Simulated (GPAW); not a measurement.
# Bands by layer and vacuum level of bilayer GeS2

Aim: the bands that angle-resolved photoemission would see on bilayer GeS2, and the vacuum level.

Main program and level: GPAW 26.7.0; DFT, PBEsol, PAW datasets of GPAW, plane waves, scalar-relativistic.

### Step 1. Starting point

It takes space group P4_2/nmc (No. 137, tetragonal). Conventional cell: a = 3.487 Å, b = 3.487 Å, c = 11.380 Å, α = 90.00°, β = 90.00°, γ = 90.00°. Nearest to Ge lie 4 S at 2.24 Å. Nearest to S lie 2 Ge at 2.24 Å. Farther neighbours and most contacts between anions are not listed.

As a file:

```cif
data_structure
_symmetry_space_group_name_H-M 'P 1'
_symmetry_Int_Tables_number 1
_cell_length_a 3.4873
_cell_length_b 3.4873
_cell_length_c 11.3804
_cell_angle_alpha 90.000
_cell_angle_beta 90.000
_cell_angle_gamma 90.000
_cell_volume 138.40
loop_
_atom_site_label
_atom_site_type_symbol
_atom_site_fract_x
_atom_site_fract_y
_atom_site_fract_z
_atom_site_occupancy
Ge1 Ge 0.50000 0.50000 0.00000 1
Ge2 Ge 0.00000 0.00000 0.50000 1
S3 S 0.50000 0.00000 0.12346 1
S4 S 0.50000 0.00000 0.62346 1
S5 S 0.00000 0.50000 0.37654 1
S6 S 0.00000 0.50000 0.87654 1
```

### Step 2. The crystal that the slab is cut from

The crystal itself, as given and without relaxation, is the reference for what the surface changes.

run.py

```python
import json
import numpy as np
from ase import Atoms
from ase.parallel import paropen
from gpaw import GPAW, PW, FermiDirac, Mixer, MixerDif, setup_paths

setup_paths.insert(0, '.')
atoms = Atoms(['Ge', 'Ge', 'S', 'S', 'S', 'S'],
              cell=[[3.48735, 0.0, 0.0], [0.0, 3.48735, 0.0], [0.0, 0.0, 11.380426]],
              scaled_positions=[[0.5, 0.5, 0.0], [0.0, 0.0, 0.5], [0.5, 0.0, 0.123456], [0.5, 0.0, 0.623456], [0.0, 0.5, 0.376544], [0.0, 0.5, 0.876544]],
              pbc=(True, True, True))
params = dict(mode=PW(420),
              xc='PBEsol',
              kpts={'size': (8, 8, 2), 'gamma': True},
              occupations=FermiDirac(0.02),
              nbands=-4,
              maxiter=200,
              txt='gs.txt')
atoms.calc = calc = GPAW(**params)
atoms.get_potential_energy()
ef = calc.get_fermi_level()
nk, ns = len(calc.get_ibz_k_points()), calc.get_number_of_spins()
out = dict(free=atoms.get_potential_energy(force_consistent=True), ef=ef, nel=calc.get_number_of_electrons(), cell=atoms.cell[:], frac=atoms.get_scaled_positions(wrap=False),
           eig=[[calc.get_eigenvalues(k, s) for k in range(nk)] for s in range(ns)], forces=atoms.get_forces(apply_constraint=False))
with paropen('out.json', 'w') as f:
    json.dump(out, f, default=lambda a: a.tolist())
```

Command:

```
gpaw-setup -f PBEsol Ge > setup.log
gpaw-setup -f PBEsol S > setup.log
OMP_NUM_THREADS=1 mpirun -n 4 gpaw python run.py > run.log
```

The program printed:

```text
__  _  _
 | _ |_)|_||  |
 |__||  | ||/\| - 26.7.0

units:  Angstrom and eV
cores:  4
OpenMP: True

Versions:

Paths:

Git-hashes:

OMP_NUM_THREADS: 1

Environment variables:
  GPAW_CPUPY:          False
  GPAW_DEBUG:          False
  GPAW_MPI_BACKEND:    cgpaw
  GPAW_MPI_OPTIONS:    None
  GPAW_NO_C_EXTENSION: False
  GPAW_NO_GPU_MPI:     False
  GPAW_TRACE:          False
  GPAW_USE_GPUS:       False

Input parameters:
  mode=PW(ecut=420.0),
  kpts=MonkhorstPack(size=(8, 8, 2), gamma=True),
  maxiter=200,
  nbands=-4,
  occupations=Occupations(name='fermi-dirac', width=0.02, fixmagmom=False),
  xc=XC(name='PBEsol')

Diagonalizing LCAO Hamiltonian
Converting LCAO to pw mode
   .--------.
  /|        |
 * |        |
 |S|        |
 | |        |
 | |        |
 | |        |
 | |  S     |
 | |        |
 Ge|        |
 |S|        |
 | |        |
 | |        |
 | |        |
 | .--S-----.
 |/    Ge  /
 *--------*

Atoms  # Å, Bohr magnetons
|   | symbol |        x |        y |        z |    initial magnetic moments |
|---|--------|----------|----------|----------|-----------------------------|
| 0 |     Ge | 1.743675 | 1.743675 | 0.000000 | ( 0.0000,  0.0000,  0.0000) |
| 1 |     Ge | 0.000000 | 0.000000 | 5.690213 | ( 0.0000,  0.0000,  0.0000) |
| 2 |      S | 1.743675 | 0.000000 | 1.404982 | ( 0.0000,  0.0000,  0.0000) |
| 3 |      S | 1.743675 | 0.000000 | 7.095195 | ( 0.0000,  0.0000,  0.0000) |
| 4 |      S | 0.000000 | 1.743675 | 4.285231 | ( 0.0000,  0.0000,  0.0000) |
| 5 |      S | 0.000000 | 1.743675 | 9.975444 | ( 0.0000,  0.0000,  0.0000) |

Unit cell  # Å
| periodic |        x |        y |         z |   lengths |    angles |
|----------|----------|----------|-----------|-----------|-----------|
|      yes | 3.487350 | 0.000000 |  0.000000 |  3.487350 | 90.000000 |
|      yes | 0.000000 | 3.487350 |  0.000000 |  3.487350 | 90.000000 |
|      yes | 0.000000 | 0.000000 | 11.380426 | 11.380426 | 90.000000 |

Number of symmetries: 8
Symmetry operations  # r_c * U_cc + t_c -> r_c
|   | kind |            matrix            |
|---|------|------------------------------|
| 0 |  E   |  1, 0, 0,  0, 1, 0,  0, 0, 1 |
| 1 |  σ   |  1, 0, 0,  0,-1, 0,  0, 0, 1 |
| 2 |  C2  |  0, 1, 0,  1, 0, 0,  0, 0,-1 |
| 3 |  S4  |  0, 1, 0, -1, 0, 0,  0, 0,-1 |
| 4 |  S4  |  0,-1, 0,  1, 0, 0,  0, 0,-1 |
| 5 |  C2  |  0,-1, 0, -1, 0, 0,  0, 0,-1 |
| 6 |  σ   | -1, 0, 0,  0, 1, 0,  0, 0, 1 |
| 7 |  C2  | -1, 0, 0,  0,-1, 0,  0, 0, 1 |

BZ-sampling:
  Number of BZ points: 128
  Number of IBZ points: 30

  Monkhorst-Pack size: [8, 8, 2]
  Monkhorst-Pack shift: [0.0625, 0.0625, 0.25]

K-points  # in reciprocal-cell coordinates
|     |                                coordinates |     weight |
|-----|--------------------------------------------|------------|
|   0 | (  0.00000000,   0.00000000,   0.00000000) | 0.00781250 |
|   1 | (  0.00000000,   0.00000000,   0.50000000) | 0.00781250 |
|   2 | (  0.12500000,   0.00000000,   0.00000000) | 0.03125000 |
|   3 | (  0.12500000,   0.00000000,   0.50000000) | 0.03125000 |
|   4 | (  0.12500000,   0.12500000,   0.00000000) | 0.03125000 |
|   5 | (  0.12500000,   0.12500000,   0.50000000) | 0.03125000 |
|   6 | (  0.25000000,   0.00000000,   0.00000000) | 0.03125000 |
|   7 | (  0.25000000,   0.00000000,   0.50000000) | 0.03125000 |
|   8 | (  0.25000000,   0.12500000,   0.00000000) | 0.06250000 |
|   9 | (  0.25000000,   0.12500000,   0.50000000) | 0.06250000 |
| ... |                                            |            |
|  29 | (  0.50000000,   0.50000000,   0.50000000) | 0.00781250 |

Plane wave coefficients: 2736
Cutoff: 420.0 eV

Spin-components: 1 (collinear spins)
Bands:           20
Projectors:      30
Spin-degeneracy: 2
Datatype:        complex128

  Storage: CPU
  Wave functions: 25_603_200 bytes (6_400_800 per core)
  Projectors: 32_004_000 bytes (8_001_000 per core)

Parallelization:
  kpt:    4
  domain: 1
  band:   1

Density:
  Valence electrons: 32.0
  Components: 1
  Grid points: [18 18 54]
  Charge: 0.0  # |e|

Potential:
  Grid points: [18 18 54]

species:
  Ge:
    name:    Germanium
    Z:       32.0
    valence: 4
    core:    28
    charge:  0.0  # [|e|]
    compensation charges:
      type: gauss
      rc: 0.32  # [Å]
      lmax: 2
    cutoffs:
      filter: 1.77  # [Å]
      core: 3.42  # [Å]
    projectors
    | kind |    occ | energy [eV] | rcut [Å] |
    |------|--------|-------------|----------|
    |   4s |  2.000 |     -11.738 |    1.005 |
    |   4p |  2.000 |      -3.898 |    1.005 |
    |    s |        |      15.473 |    1.005 |
    |    p |        |      23.314 |    1.005 |
    |    d |        |       0.000 |    1.005 |

    Using partial waves for Ge as LCAO basis

  S:
    name:    Sulfur
    Z:       16.0
    valence: 6
    core:    10
    charge:  0.0  # [|e|]
    compensation charges:
      type: gauss
      rc: 0.24  # [Å]
      lmax: 2
    cutoffs:
      filter: 1.77  # [Å]
      core: 1.66  # [Å]
    projectors
    | kind |    occ | energy [eV] | rcut [Å] |
    |------|--------|-------------|----------|
    |   3s |  2.000 |     -17.192 |    0.974 |
    |   3p |  4.000 |      -6.978 |    0.979 |
    |    s |        |      10.020 |    0.974 |
    |    p |        |      20.234 |    0.979 |
    |    d |        |       0.000 |    0.900 |

    Using partial waves for S as LCAO basis

Reference energy: -157472.317195  # eV

eigensolver:
  PPCG
  Converge bands: occupied
  niter=2

density mixing:
  MSR1-Mixer
  Pratt-step length: 0.05
  Maximum mixing coefficient: 0.75
  Old densities: 10
  SVD Regularization: 0.005
  Good broyden scale: 1.0
  Trust region scale: 1.0
  Backstep threshold: 4.0
  History deletion threshold: 6.0
  Fourier metric: weight=20.0, sigma=0.015

occupation numbers:
  Fermi-Dirac:
    width: 0.0200  # eV

poisson solver:
  ecut: 3360.0  # eV

xc functional:
  name: PBEsol with 2 nearest neighbor stencil

Initialization done in: 2.808 s

convergence criteria:
- Maximum [total energy] change in last 3 cyles: 0.0005 eV / valence electron
- Maximum integral of absolute [dens]ity change: 0.0001 electrons / valence electron
- Maximum integral of absolute [eigenst]ate change: 4e-08 eV^2 / valence electron
maximum number of iterations: 200

SCF iterations
|iter     |     time |      energy | eigst |  dens |
|---------|----------|-------------|-------|-------|
|iter:   1|       0s |  -29.853628 | -0.08 |       |
|iter:   2|       1s |  -29.724112 | -1.67 | -0.94 |
|iter:   3|       2s |  -29.131858 | -1.47 | -0.98 |
|iter:   4|       3s |  -29.024379 | -1.97 | -1.39 |
|iter:   5|       4s |  -29.020615 | -3.43 | -1.84 |
|iter:   6|       5s |  -29.019869c| -3.85 | -2.23 |
|iter:   7|       6s |  -29.019888c| -5.37 | -3.01 |
|iter:   8|       7s |  -29.019888c| -6.66 | -3.84 |
|iter:   9|       8s |  -29.019889c| -7.79c| -4.35c|

Converged in 9 steps
SCF loop duration: 8.458 s (0.940 s/step)
Energy contributions relative to reference atoms: (reference = -157472.317195)

Energy contributions:
  Kinetic:          44.597340
  Coulomb:         -42.187317
  Zero:              0.171971
  External:          0.000000
  Xc:              -31.601882
  Entropy:          -0.000000
  Spinorbit:         0.000000
  ----------------------------
  Free energy:     -29.019889
  Extrapolated:    -29.019889

dipole moment: (-33.720435, -33.720435, -36.987542)  # |e|*Ang

Fermi level: 4.313
Eigenvalues  # (at kpt = [0.000, 0.000, 0.000])
| band index |      eig [eV] | occ [0-2] |
|------------|---------------|-----------|
|          0 |       -11.003 |     2.000 |
|        ... |               |           |
|          8 |         0.751 |     2.000 |
|          9 |         0.751 |     2.000 |
|         10 |         0.986 |     2.000 |
|         11 |         2.658 |     2.000 |
|         12 |         3.301 |     2.000 |
|         13 |         3.301 |     2.000 |
|         14 |         3.617 |     2.000 |
|         15 |         3.617 |     2.000 |
|         16 |         4.910 |     0.000 |
|         17 |         5.614 |     0.000 |
|         18 |         5.862 |     0.000 |
|         19 |         5.883 |     0.000 |

Gap: 1.039 eV
Transition (v -> c):
  (s=0, k=20, n=15, [0.50, 0.00, 0.00]) -> (s=0, k=0, n=16, [0.00, 0.00, 0.00])
Direct/indirect transitions are different
Direct gap: 1.293 eV
Transition at: (s=0, k=0, n=15, [0.00, 0.00, 0.00])

Forces  # eV/Ang
|       x |       y |        z |
|---------|---------|----------|
| 0.00000 | 0.00000 |  0.00000 |  # Ge   0
| 0.00000 | 0.00000 |  0.00000 |  # Ge   1
| 0.00000 | 0.00000 |  0.23003 |  # S    2
| 0.00000 | 0.00000 |  0.23003 |  # S    3
| 0.00000 | 0.00000 | -0.23003 |  # S    4
| 0.00000 | 0.00000 | -0.23003 |  # S    5

Force computation time: 0.179  # s
```

It took 14 s on 4 MPI ranks of Intel Xeon Platinum 8259CL at 2.50GHz (Skylake/Cascade Lake), shared host.

Numbers from this step:

```
free energy       : -29.02 eV
Fermi energy      : 4.313 eV
gap on the k-mesh : 1.039 eV
```

At this level the gap is 1.04 eV on the k-mesh of the self-consistent run, which can miss the band edges.

(Continued in part 2 of 4.)

[Logs are printed without paths, hosts, clocks, repeated set-up lines and the standing remarks that a program may print on its own settings, such as how far it seeks lower states.]

[Hosts, paths, dates, database ids (printed as entryN), source tags and the programs' standing remarks are cut or masked in the printed files.]

[Maps of the electrostatic potential energy from the unnamed code leave out the sawtooth potential of an applied field or a dipole correction, so their vacuum need not be flat; work functions include it.]
